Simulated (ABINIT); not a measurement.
NaH (Fm-3m), treated twice.

```cif
data_structure
_symmetry_space_group_name_H-M 'P 1'
_symmetry_Int_Tables_number 1
_cell_length_a 3.3749
_cell_length_b 3.3749
_cell_length_c 3.3749
_cell_angle_alpha 60.000
_cell_angle_beta 60.000
_cell_angle_gamma 60.000
_cell_volume 27.18
loop_
_atom_site_label
_atom_site_type_symbol
_atom_site_fract_x
_atom_site_fract_y
_atom_site_fract_z
_atom_site_occupancy
Na1 Na 0.00000 0.00000 0.00000 1
H2 H 0.50000 0.50000 0.50000 1
```

The cell and positions are those that the Materials Project relaxed with its own functionals (PBE, PBE+U or r2SCAN), kept fixed.

The first (ABINIT, G0W0 on PBE, norm-conserving files, 4×4×4 mesh, 25 bands, screening to 108.8 eV, Godby-Needs plasmon pole) moved the gap on the mesh from 3.83 eV to 5.96 eV.

Q: What gap does the second give (ABINIT, QSGW on PBE, norm-conserving files, 4×4×4 mesh, 25 bands, screening to 108.8 eV, Godby-Needs plasmon pole, carried to self-consistency)?

7.53 eV, that is +1.57 eV from the first. Updating levels and orbitals weakens the screening, and without vertex terms the gap overshoots.

The 4×4×4 mesh is coarse for this cell, which bears on the long-range parts of exchange and screening.

In the updated screening the q = 0 part is built from Kohn-Sham bands under a rigid shift, the other q from the quasiparticle levels.

Measured cost of this study's runs, whether or not they are used above (ABINIT, PBE, NaH, 2 atoms, cutoff 38 Ha), all on 4 MPI ranks of Intel Xeon Platinum 8488C (Sapphire Rapids), shared host:

| run | k-mesh | bands | screening cutoff | frequencies | runs | wall time |
| --- | --- | --- | --- | --- | --- | --- |
| SCF | 8×8×8 | – | – | – | 1 | 6.3 s |
| states at fixed density | 4×4×4 | 29 | – | – | 1 | 2.9 s |
| screening | 4×4×4 | 25 | 4 Ha | plasmon pole | 1 | 2.9 s |
| G0W0 self-energy | 4×4×4 | 25 | 4 Ha | plasmon pole | 1 | 2.9 s |
| QSGW self-energy, one cycle | 4×4×4 | 25 | 4 Ha | plasmon pole | 6 | 18 to 23 s each |
| screening, one cycle | 4×4×4 | 25 | 4 Ha | plasmon pole | 10 | 1.9 to 3.1 s each |

Each time is that of one step. Some steps read the files of earlier runs, which need not all be listed here.

[Paths, hosts, dates, memory and timing lines, banners, echoed tables and standing remarks are left out of the program output.]

[Logs are printed without paths, hosts, clocks, repeated set-up lines and the standing remarks that a program may print on its own settings, such as how far it seeks lower states.]

[Runs of the session that timed out or met a known fault of the program may be left out.]

[Hosts, paths, dates, database ids (printed as entryN), source tags and the programs' standing remarks are cut or masked in the printed files.]

[G0W0 gaps are taken among the corrected bands and points alone; a level outside them can change the order at an edge.]

[Where the unnamed code stands beside ABINIT at settings called matched, ABINIT's density can come from a denser mesh and the files from another edition; pairs whose starting gaps differed by over 0.03 eV were left out, so agreement reads better than it is.]
